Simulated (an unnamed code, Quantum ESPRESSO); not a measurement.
# CeO2: band edges in two programs, part 2 of 4

How far can the band-edge numbers of CeO2 be trusted? Compute them twice, with different programs.

Quantum ESPRESSO 7.5 and the unnamed code; DFT PBE, scalar-relativistic, plane waves, SSSP efficiency pseudopotentials (the session's first sound run).

So far, gap on the ground-state mesh (eV): step 2 (ground state, Quantum ESPRESSO) 1.86.

## Step 3: Bands over the whole zone, Quantum ESPRESSO

Transport needs the bands over the whole zone. They are solved at fixed density on 18×18×18 points, with empty bands.

Contents of nscf.in:

```
&CONTROL
  verbosity = 'high'
  calculation = 'nscf'
  prefix      = 'x'
  outdir      = './tmp'
  pseudo_dir  = './pseudo'
/
&SYSTEM
  nbnd = 21
  ibrav       = 0
  nat         = 3
  ntyp        = 2
  ecutwfc     = 60.0
  ecutrho     = 480.0
  occupations = 'fixed'
/
&ELECTRONS
  diago_full_acc = .true.
  diago_thr_init = 1.0d-9
  conv_thr         = 1.0d-12
  mixing_beta      = 0.7
  electron_maxstep = 100
/
ATOMIC_SPECIES
 Ce    140.1160  Ce.upf
 O      15.9990  O.upf
CELL_PARAMETERS angstrom
     0.000000000    2.734459439    2.734459439
     2.734459439    0.000000000    2.734459439
     2.734459439    2.734459439    0.000000000
ATOMIC_POSITIONS crystal
 Ce     0.000000000   0.000000000   0.000000000
 O      0.250000000   0.250000000   0.250000000
 O      0.750000000   0.750000000   0.750000000
K_POINTS automatic
 18 18 18 0 0 0
```

Run with:

```sh
$ OMP_NUM_THREADS=1 mpirun -n 4 pw.x -nk 4 -in nscf.in > nscf.out
```

The log of the run:

```text
[banner, memory and clock lines left out]
Program PWSCF v.7.5

     file Ce.upf: wavefunction(s)  6S 0P 5D 0D 4F 0F renormalized
     file O.upf: wavefunction(s)  2P renormalized

     Atomic positions and unit cell read from directory:
     ./tmp/x.save/

     Message from routine setup:
     using ibrav=0 with symmetry is DISCOURAGED, use correct ibrav instead

     G-vector sticks info

     bravais-lattice index     =            0
     lattice parameter (alat)  =       7.3078  a.u.
     unit-cell volume          =     275.9568 (a.u.)^3
     number of atoms/cell      =            3
     number of atomic types    =            2
     number of electrons       =        24.00
     number of Kohn-Sham states=           21
     kinetic-energy cutoff     =      60.0000  Ry
     charge density cutoff     =     480.0000  Ry
     Exchange-correlation= SLA  PW   PBX  PBC
                           (   1   4   3   4   0   0   0)

     celldm(1)=   7.307778  celldm(2)=   0.000000  celldm(3)=   0.000000
     celldm(4)=   0.000000  celldm(5)=   0.000000  celldm(6)=   0.000000

     crystal axes: (cart. coord. in units of alat)
               a(1) = (   0.000000   0.707107   0.707107 )
               a(2) = (   0.707107   0.000000   0.707107 )
               a(3) = (   0.707107   0.707107   0.000000 )

     reciprocal axes: (cart. coord. in units 2 pi/alat)
               b(1) = ( -0.707107  0.707107  0.707107 )
               b(2) = (  0.707107 -0.707107  0.707107 )
               b(3) = (  0.707107  0.707107 -0.707107 )

     PseudoPot. # 1 for Ce read from file:
     ./pseudo/Ce.upf
     Pseudo is Projector augmented-wave + core cor, Zval = 12.0
     Shape of augmentation charge: BESSEL
     Using radial grid of 1102 points,  8 beta functions with:
                l(1) =   0
                l(2) =   0
                l(3) =   1
                l(4) =   1
                l(5) =   2
                l(6) =   2
                l(7) =   3
                l(8) =   3
     Q(r) pseudized with 0 coefficients

     PseudoPot. # 2 for O  read from file:
     ./pseudo/O.upf
     Pseudo is Projector augmented-wave + core cor, Zval =  6.0
     Shape of augmentation charge: BESSEL
     Using radial grid of 1095 points,  4 beta functions with:
                l(1) =   0
                l(2) =   0
                l(3) =   1
                l(4) =   1
     Q(r) pseudized with 0 coefficients

     atomic species   valence    mass     pseudopotential
     Ce               12.00   140.11600     Ce( 1.00)
     O                 6.00    15.99900     O ( 1.00)

     48 Sym. Ops., with inversion, found

   Cartesian axes

     site n.     atom                  positions (alat units)
         1        Ce     tau(   1) = (   0.0000000   0.0000000   0.0000000  )
         2        O      tau(   2) = (   0.3535534   0.3535534   0.3535534  )
         3        O      tau(   3) = (   1.0606602   1.0606602   1.0606602  )

   Crystallographic axes

     site n.     atom                  positions (cryst. coord.)
         1        Ce     tau(   1) = (  0.0000000  0.0000000  0.0000000  )
         2        O      tau(   2) = (  0.2500000  0.2500000  0.2500000  )
         3        O      tau(   3) = (  0.7500000  0.7500000  0.7500000  )

     number of k points=   195
                       cart. coord. in units 2pi/alat
        k(    1) = (   0.0000000   0.0000000   0.0000000), wk =   0.0003429
        k(    2) = (   0.0392837   0.0392837  -0.0392837), wk =   0.0027435
        k(    3) = (   0.0785674   0.0785674  -0.0785674), wk =   0.0027435
        k(    4) = (   0.1178511   0.1178511  -0.1178511), wk =   0.0027435
        k(    5) = (   0.1571348   0.1571348  -0.1571348), wk =   0.0027435
        k(    6) = (   0.1964186   0.1964186  -0.1964186), wk =   0.0027435
        [...]

                       cryst. coord.
        k(    1) = (   0.0000000   0.0000000   0.0000000), wk =   0.0003429
        k(    2) = (  -0.0000000  -0.0000000   0.0555556), wk =   0.0027435
        k(    3) = (  -0.0000000  -0.0000000   0.1111111), wk =   0.0027435
        k(    4) = (   0.0000000   0.0000000   0.1666667), wk =   0.0027435
        k(    5) = (  -0.0000000  -0.0000000   0.2222222), wk =   0.0027435
        k(    6) = (  -0.0000000  -0.0000000   0.2777778), wk =   0.0027435
        [...]

     Dense  grid:    48869 G-vectors     FFT dimensions: (  54,  54,  54)

     Smooth grid:    17261 G-vectors     FFT dimensions: (  40,  40,  40)

     The potential is recalculated from file :
     ./tmp/x.save/charge-density

     Starting wfcs are   40 randomized atomic wfcs
     Checking if some PAW data can be deallocated...
       PAW data deallocated on    2 nodes for type:  1
       PAW data deallocated on    2 nodes for type:  2

     Band Structure Calculation
     Davidson diagonalization with overlap

     Computing kpt #:     1  of    49 on this pool

     Computing kpt #:     2  of    49 on this pool

     Computing kpt #:     3  of    49 on this pool

     Computing kpt #:     4  of    49 on this pool

     Computing kpt #:     5  of    49 on this pool

     Computing kpt #:     6  of    49 on this pool

     Computing kpt #:     7  of    49 on this pool

     Computing kpt #:     8  of    49 on this pool

     Computing kpt #:     9  of    49 on this pool

     Computing kpt #:    10  of    49 on this pool

     Computing kpt #:    11  of    49 on this pool

     Computing kpt #:    12  of    49 on this pool

     Computing kpt #:    13  of    49 on this pool

     Computing kpt #:    14  of    49 on this pool

     Computing kpt #:    15  of    49 on this pool

     Computing kpt #:    16  of    49 on this pool

[...]
Computing kpt #:    42  of    49 on this pool

     Computing kpt #:    43  of    49 on this pool

     Computing kpt #:    44  of    49 on this pool

     Computing kpt #:    45  of    49 on this pool

     Computing kpt #:    46  of    49 on this pool

     Computing kpt #:    47  of    49 on this pool

     Computing kpt #:    48  of    49 on this pool

     Computing kpt #:    49  of    49 on this pool

     ethr =  1.00E-09,  avg # of iterations = 28.9

     End of band structure calculation

          k = 0.0000 0.0000 0.0000 (  2109 PWs)   bands (ev):

   -22.0292  -5.8002  -4.8433  -4.2041  -4.2041  -4.2041   6.7688   6.7688
     6.7688   9.9002   9.9002   9.9002  12.6161  12.6161  12.6161  12.8389
    13.2442  13.2442  13.2442  16.4941  16.4941

          k = 0.0393 0.0393-0.0393 (  2130 PWs)   bands (ev):

   -22.0239  -5.9285  -4.8645  -4.2109  -4.2109  -4.0735   6.7973   6.7973
     6.8456   9.8696   9.8883   9.8883  12.6137  12.6137  12.6164  12.8428
    13.2147  13.2238  13.2238  16.5392  16.5392

          k = 0.0786 0.0786-0.0786 (  2139 PWs)   bands (ev):

   -22.0086  -6.2214  -4.9367  -4.2305  -4.2305  -3.7603   6.8792   6.8792
     7.0658   9.7869   9.8551   9.8551  12.6060  12.6060  12.6171  12.8547
    13.1348  13.1730  13.1730  16.6596  16.6596

          k = 0.1179 0.1179-0.1179 (  2151 PWs)   bands (ev):

   -21.9849  -6.5641  -5.0512  -4.2602  -4.2602  -3.3762   7.0033   7.0033
     7.4001   9.6737   9.8080   9.8080  12.5913  12.5913  12.6182  12.8714
    13.0253  13.1152  13.1152  16.8193  16.8193

     [... levels at further points cut ...]
          k =-0.7071 0.3143-0.0000 (  2180 PWs)   bands (ev):

   -21.7868  -7.5030  -7.1638  -4.7652  -2.7521  -2.2459   7.5578   8.3088
     9.3970   9.4715   9.7877   9.8513  12.3842  12.4820  12.4921  12.6828
    12.7539  12.7585  13.4689  16.6913  17.9677

     highest occupied, lowest unoccupied level (ev):    10.4663   12.3163

     XML data file, pseudopotentials, collected wavefunctions
```

Numbers from this step:

```yaml
gap_on_the_band_mesh: 1.85 eV
```

## Step 4: Effective masses, Quantum ESPRESSO

Central differences along 13 directions give the curvature at each extremum. Two step lengths are used, which the caption names.

bands.in, as its differences from nscf.in of step 3:

```diff
@@ -2,3 +2,3 @@
   verbosity = 'high'
-  calculation = 'nscf'
+  calculation = 'bands'
   prefix      = 'x'
@@ -34,3 +34,12 @@
  O      0.750000000   0.750000000   0.750000000
-K_POINTS automatic
- 18 18 18 0 0 0
+K_POINTS crystal
+ 159
+   0.000000000  0.000000000 -0.500000000 1
+   0.000000000  0.017408109 -0.482591891 1
+   0.017408109  0.000000000 -0.482591891 1
+   0.017408109  0.017408109 -0.500000000 1
+   0.012309392  0.012309392 -0.475381216 1
+  -0.012309392  0.012309392 -0.500000000 1
+   0.012309392  0.024618784 -0.487690608 1
+  -0.012309392  0.000000000 -0.487690608 1
+      [... 151 more points cut here ...]
```

Run with:

```sh
$ OMP_NUM_THREADS=1 mpirun -n 4 pw.x -nk 4 -in bands.in > bands.out
```

The log of the run:

```text
[banner, memory and clock lines left out]
Program PWSCF v.7.5

     file Ce.upf: wavefunction(s)  6S 0P 5D 0D 4F 0F renormalized
     file O.upf: wavefunction(s)  2P renormalized

     Atomic positions and unit cell read from directory:
     ./tmp/x.save/

     Message from routine setup:
     using ibrav=0 with symmetry is DISCOURAGED, use correct ibrav instead

     G-vector sticks info

     bravais-lattice index     =            0
     lattice parameter (alat)  =       7.3078  a.u.
     unit-cell volume          =     275.9568 (a.u.)^3
     number of atoms/cell      =            3
     number of atomic types    =            2
     number of electrons       =        24.00
     number of Kohn-Sham states=           21
     kinetic-energy cutoff     =      60.0000  Ry
     charge density cutoff     =     480.0000  Ry
     Exchange-correlation= SLA  PW   PBX  PBC
                           (   1   4   3   4   0   0   0)

     celldm(1)=   7.307778  celldm(2)=   0.000000  celldm(3)=   0.000000
     celldm(4)=   0.000000  celldm(5)=   0.000000  celldm(6)=   0.000000

     crystal axes: (cart. coord. in units of alat)
               a(1) = (   0.000000   0.707107   0.707107 )
               a(2) = (   0.707107   0.000000   0.707107 )
               a(3) = (   0.707107   0.707107   0.000000 )

     reciprocal axes: (cart. coord. in units 2 pi/alat)
               b(1) = ( -0.707107  0.707107  0.707107 )
               b(2) = (  0.707107 -0.707107  0.707107 )
               b(3) = (  0.707107  0.707107 -0.707107 )

     PseudoPot. # 1 for Ce read from file:
     ./pseudo/Ce.upf
     Pseudo is Projector augmented-wave + core cor, Zval = 12.0
     Shape of augmentation charge: BESSEL
     Using radial grid of 1102 points,  8 beta functions with:
                l(1) =   0
                l(2) =   0
                l(3) =   1
                l(4) =   1
                l(5) =   2
                l(6) =   2
                l(7) =   3
                l(8) =   3
     Q(r) pseudized with 0 coefficients

     PseudoPot. # 2 for O  read from file:
     ./pseudo/O.upf
     Pseudo is Projector augmented-wave + core cor, Zval =  6.0
     Shape of augmentation charge: BESSEL
     Using radial grid of 1095 points,  4 beta functions with:
                l(1) =   0
                l(2) =   0
                l(3) =   1
                l(4) =   1
     Q(r) pseudized with 0 coefficients

     atomic species   valence    mass     pseudopotential
     Ce               12.00   140.11600     Ce( 1.00)
     O                 6.00    15.99900     O ( 1.00)

     48 Sym. Ops., with inversion, found

   Cartesian axes

     site n.     atom                  positions (alat units)
         1        Ce     tau(   1) = (   0.0000000   0.0000000   0.0000000  )
         2        O      tau(   2) = (   0.3535534   0.3535534   0.3535534  )
         3        O      tau(   3) = (   1.0606602   1.0606602   1.0606602  )

   Crystallographic axes

     site n.     atom                  positions (cryst. coord.)
         1        Ce     tau(   1) = (  0.0000000  0.0000000  0.0000000  )
         2        O      tau(   2) = (  0.2500000  0.2500000  0.2500000  )
         3        O      tau(   3) = (  0.7500000  0.7500000  0.7500000  )

     number of k points=   159
                       cart. coord. in units 2pi/alat
        k(    1) = (  -0.3535534  -0.3535534   0.3535534), wk =   0.0125786
        k(    2) = (  -0.3289346  -0.3535534   0.3535534), wk =   0.0125786
        k(    3) = (  -0.3535534  -0.3289346   0.3535534), wk =   0.0125786
        k(    4) = (  -0.3535534  -0.3535534   0.3781722), wk =   0.0125786
        k(    5) = (  -0.3361453  -0.3361453   0.3535534), wk =   0.0125786
        k(    6) = (  -0.3361453  -0.3709615   0.3535534), wk =   0.0125786
        [...]

                       cryst. coord.
        k(    1) = (  -0.0000000  -0.0000000  -0.5000000), wk =   0.0125786
        k(    2) = (  -0.0000000   0.0174081  -0.4825919), wk =   0.0125786
        k(    3) = (   0.0174081  -0.0000000  -0.4825919), wk =   0.0125786
        k(    4) = (   0.0174081   0.0174081  -0.5000000), wk =   0.0125786
        k(    5) = (   0.0123094   0.0123094  -0.4753812), wk =   0.0125786
        k(    6) = (  -0.0123094   0.0123094  -0.5000000), wk =   0.0125786
        [...]

     Dense  grid:    48869 G-vectors     FFT dimensions: (  54,  54,  54)

     Smooth grid:    17261 G-vectors     FFT dimensions: (  40,  40,  40)

     The potential is recalculated from file :
     ./tmp/x.save/charge-density

     Starting wfcs are   40 randomized atomic wfcs
     Checking if some PAW data can be deallocated...
       PAW data deallocated on    2 nodes for type:  1
       PAW data deallocated on    2 nodes for type:  2

     Band Structure Calculation
     Davidson diagonalization with overlap

     Computing kpt #:     1  of    40 on this pool

     Computing kpt #:     2  of    40 on this pool

     Computing kpt #:     3  of    40 on this pool

     Computing kpt #:     4  of    40 on this pool

     Computing kpt #:     5  of    40 on this pool

     Computing kpt #:     6  of    40 on this pool

     Computing kpt #:     7  of    40 on this pool

     Computing kpt #:     8  of    40 on this pool

     Computing kpt #:     9  of    40 on this pool

     Computing kpt #:    10  of    40 on this pool

     Computing kpt #:    11  of    40 on this pool

     Computing kpt #:    12  of    40 on this pool

     Computing kpt #:    13  of    40 on this pool

     Computing kpt #:    14  of    40 on this pool

     Computing kpt #:    15  of    40 on this pool

     Computing kpt #:    16  of    40 on this pool

[...]
Computing kpt #:    33  of    40 on this pool

     Computing kpt #:    34  of    40 on this pool

     Computing kpt #:    35  of    40 on this pool

     Computing kpt #:    36  of    40 on this pool

     Computing kpt #:    37  of    40 on this pool

     Computing kpt #:    38  of    40 on this pool

     Computing kpt #:    39  of    40 on this pool

     Computing kpt #:    40  of    40 on this pool

     ethr =  1.00E-09,  avg # of iterations = 29.3

     End of band structure calculation

          k =-0.3536-0.3536 0.3536 (  2138 PWs)   bands (ev):

   -21.8478  -7.8072  -5.6235  -4.4204  -4.4204  -1.8493   7.6230   7.6230
     9.2200   9.2822   9.6923   9.6923  12.3163  12.4841  12.4841  12.6247
    13.0954  13.0954  13.1655  17.1967  17.1967

          k =-0.3289-0.3536 0.3536 (  2150 PWs)   bands (ev):

   -21.8478  -7.8039  -5.6399  -4.4205  -4.4025  -1.8547   7.6256   7.6265
     9.2136   9.2660   9.6876   9.7141  12.3180  12.4843  12.4846  12.6248
    13.0924  13.0935  13.1653  17.1893  17.2017

          k =-0.3536-0.3289 0.3536 (  2150 PWs)   bands (ev):

   -21.8478  -7.8039  -5.6399  -4.4205  -4.4025  -1.8547   7.6256   7.6265
     9.2136   9.2660   9.6876   9.7141  12.3180  12.4843  12.4846  12.6248
    13.0924  13.0935  13.1653  17.1893  17.2017

          k =-0.3536-0.3536 0.3782 (  2150 PWs)   bands (ev):

   -21.8478  -7.8039  -5.6399  -4.4205  -4.4025  -1.8547   7.6256   7.6265
     9.2136   9.2660   9.6876   9.7141  12.3180  12.4843  12.4846  12.6248
    13.0924  13.0935  13.1653  17.1893  17.2017

     [... levels at further points cut ...]
          k = 0.0284-0.4073 0.3505 (  2168 PWs)   bands (ev):

   -21.8347  -7.3990  -6.8090  -4.4671  -2.9772  -2.5810   7.9364   8.1711
     8.4395   9.2299   9.2479  10.4541  12.4006  12.5309  12.6242  12.6803
    12.7620  12.8369  13.2092  16.6096  17.6516

     XML data file, pseudopotentials, collected wavefunctions
```

Numbers from this step:

```yaml
gap: 1.847 eV
least_direct_gap_at_the_extrema: 1.932 eV
```

Principal masses from central differences at 0.008 and 0.03 1/Å; none where several bands meet, where no mass tensor could be fitted or where the gap at the point is too small for a parabola; 0.04 and 0.08 1/Å away from Γ, extrapolated to zero step, since the plane-wave count jumps with k. Band extrema:

| band | point | k1 | k2 | k3 | valleys in the zone | degeneracy | E - E_VBM (eV) | direct gap there (eV) | m1 (m_e) | m2 (m_e) | m3 (m_e) | DOS mass of one valley (m_e) | conductivity mass (m_e) | non-parabolicity (1/eV) |
| --- | --- | --- | --- | --- | --- | --- | --- | --- | --- | --- | --- | --- | --- | --- |
| conduction | L | 0 | 0 | 0.5 | 4 | 1 | 1.847 | 2.624 | 1.46 | 11.6 | 11.6 | 5.79 | 3.49 | - |
| conduction | X | 0 | 0.5 | 0.5 | 3 | 1 | 1.886 | 2.458 | 2.68 | 2.68 | 9.75 | 4.13 | 3.54 | - |
| valence | Γ-K 0.71 | 0 | 0.2679 | -0.2679 | 12 | 1 | 0 | 1.932 | 1.1 | 1.43 | 2.09 | 1.48 | 1.43 | - |

Cartesian directions of the cell. Directional masses, by row:

| band | point | branch from the edge | offset from the edge (eV) | m along 100 (m_e) | m along 010 (m_e) | m along 001 (m_e) | m along 110 (m_e) | m along 101 (m_e) | m along 011 (m_e) | m along 111 (m_e) |
| --- | --- | --- | --- | --- | --- | --- | --- | --- | --- | --- |
| conduction | L | 1 | 0 | 3.49 | 3.49 | 3.49 | 2.06 | 11.6 | 11.6 | 6.52 |
| conduction | X | 1 | 0 | 9.8 | 2.68 | 2.68 | 4.2 | 4.2 | 2.69 | 3.54 |
| conduction | X | 2 | 0.0858 | 3.56 | - | - | 10.6 | 11 | - | 47.4 |
| conduction | X | 3 | 0.0858 | 3.56 | 19 | 17.9 | 6.03 | 5.91 | 15.8 | 7.36 |
| valence | Γ-K 0.71 | 1 | 0 | 1.09 | 1.69 | 1.69 | 1.33 | 1.33 | 2.11 | 1.6 |

The refined gap is 1.847 eV, 9 meV under the value on the ground-state mesh, which misses an extremum. Spin–orbit coupling is left out, and with these heavy atoms it can move the edges and change the masses.

(Continued in part 3 of 4.)

[Launcher and loader lines and one remark on files are left out of these logs.]

[Logs are printed without paths, hosts, clocks, repeated set-up lines and the standing remarks that a program may print on its own settings, such as how far it seeks lower states.]

[Hosts, paths, dates, database ids (printed as entryN), source tags and the programs' standing remarks are cut or masked in the printed files.]
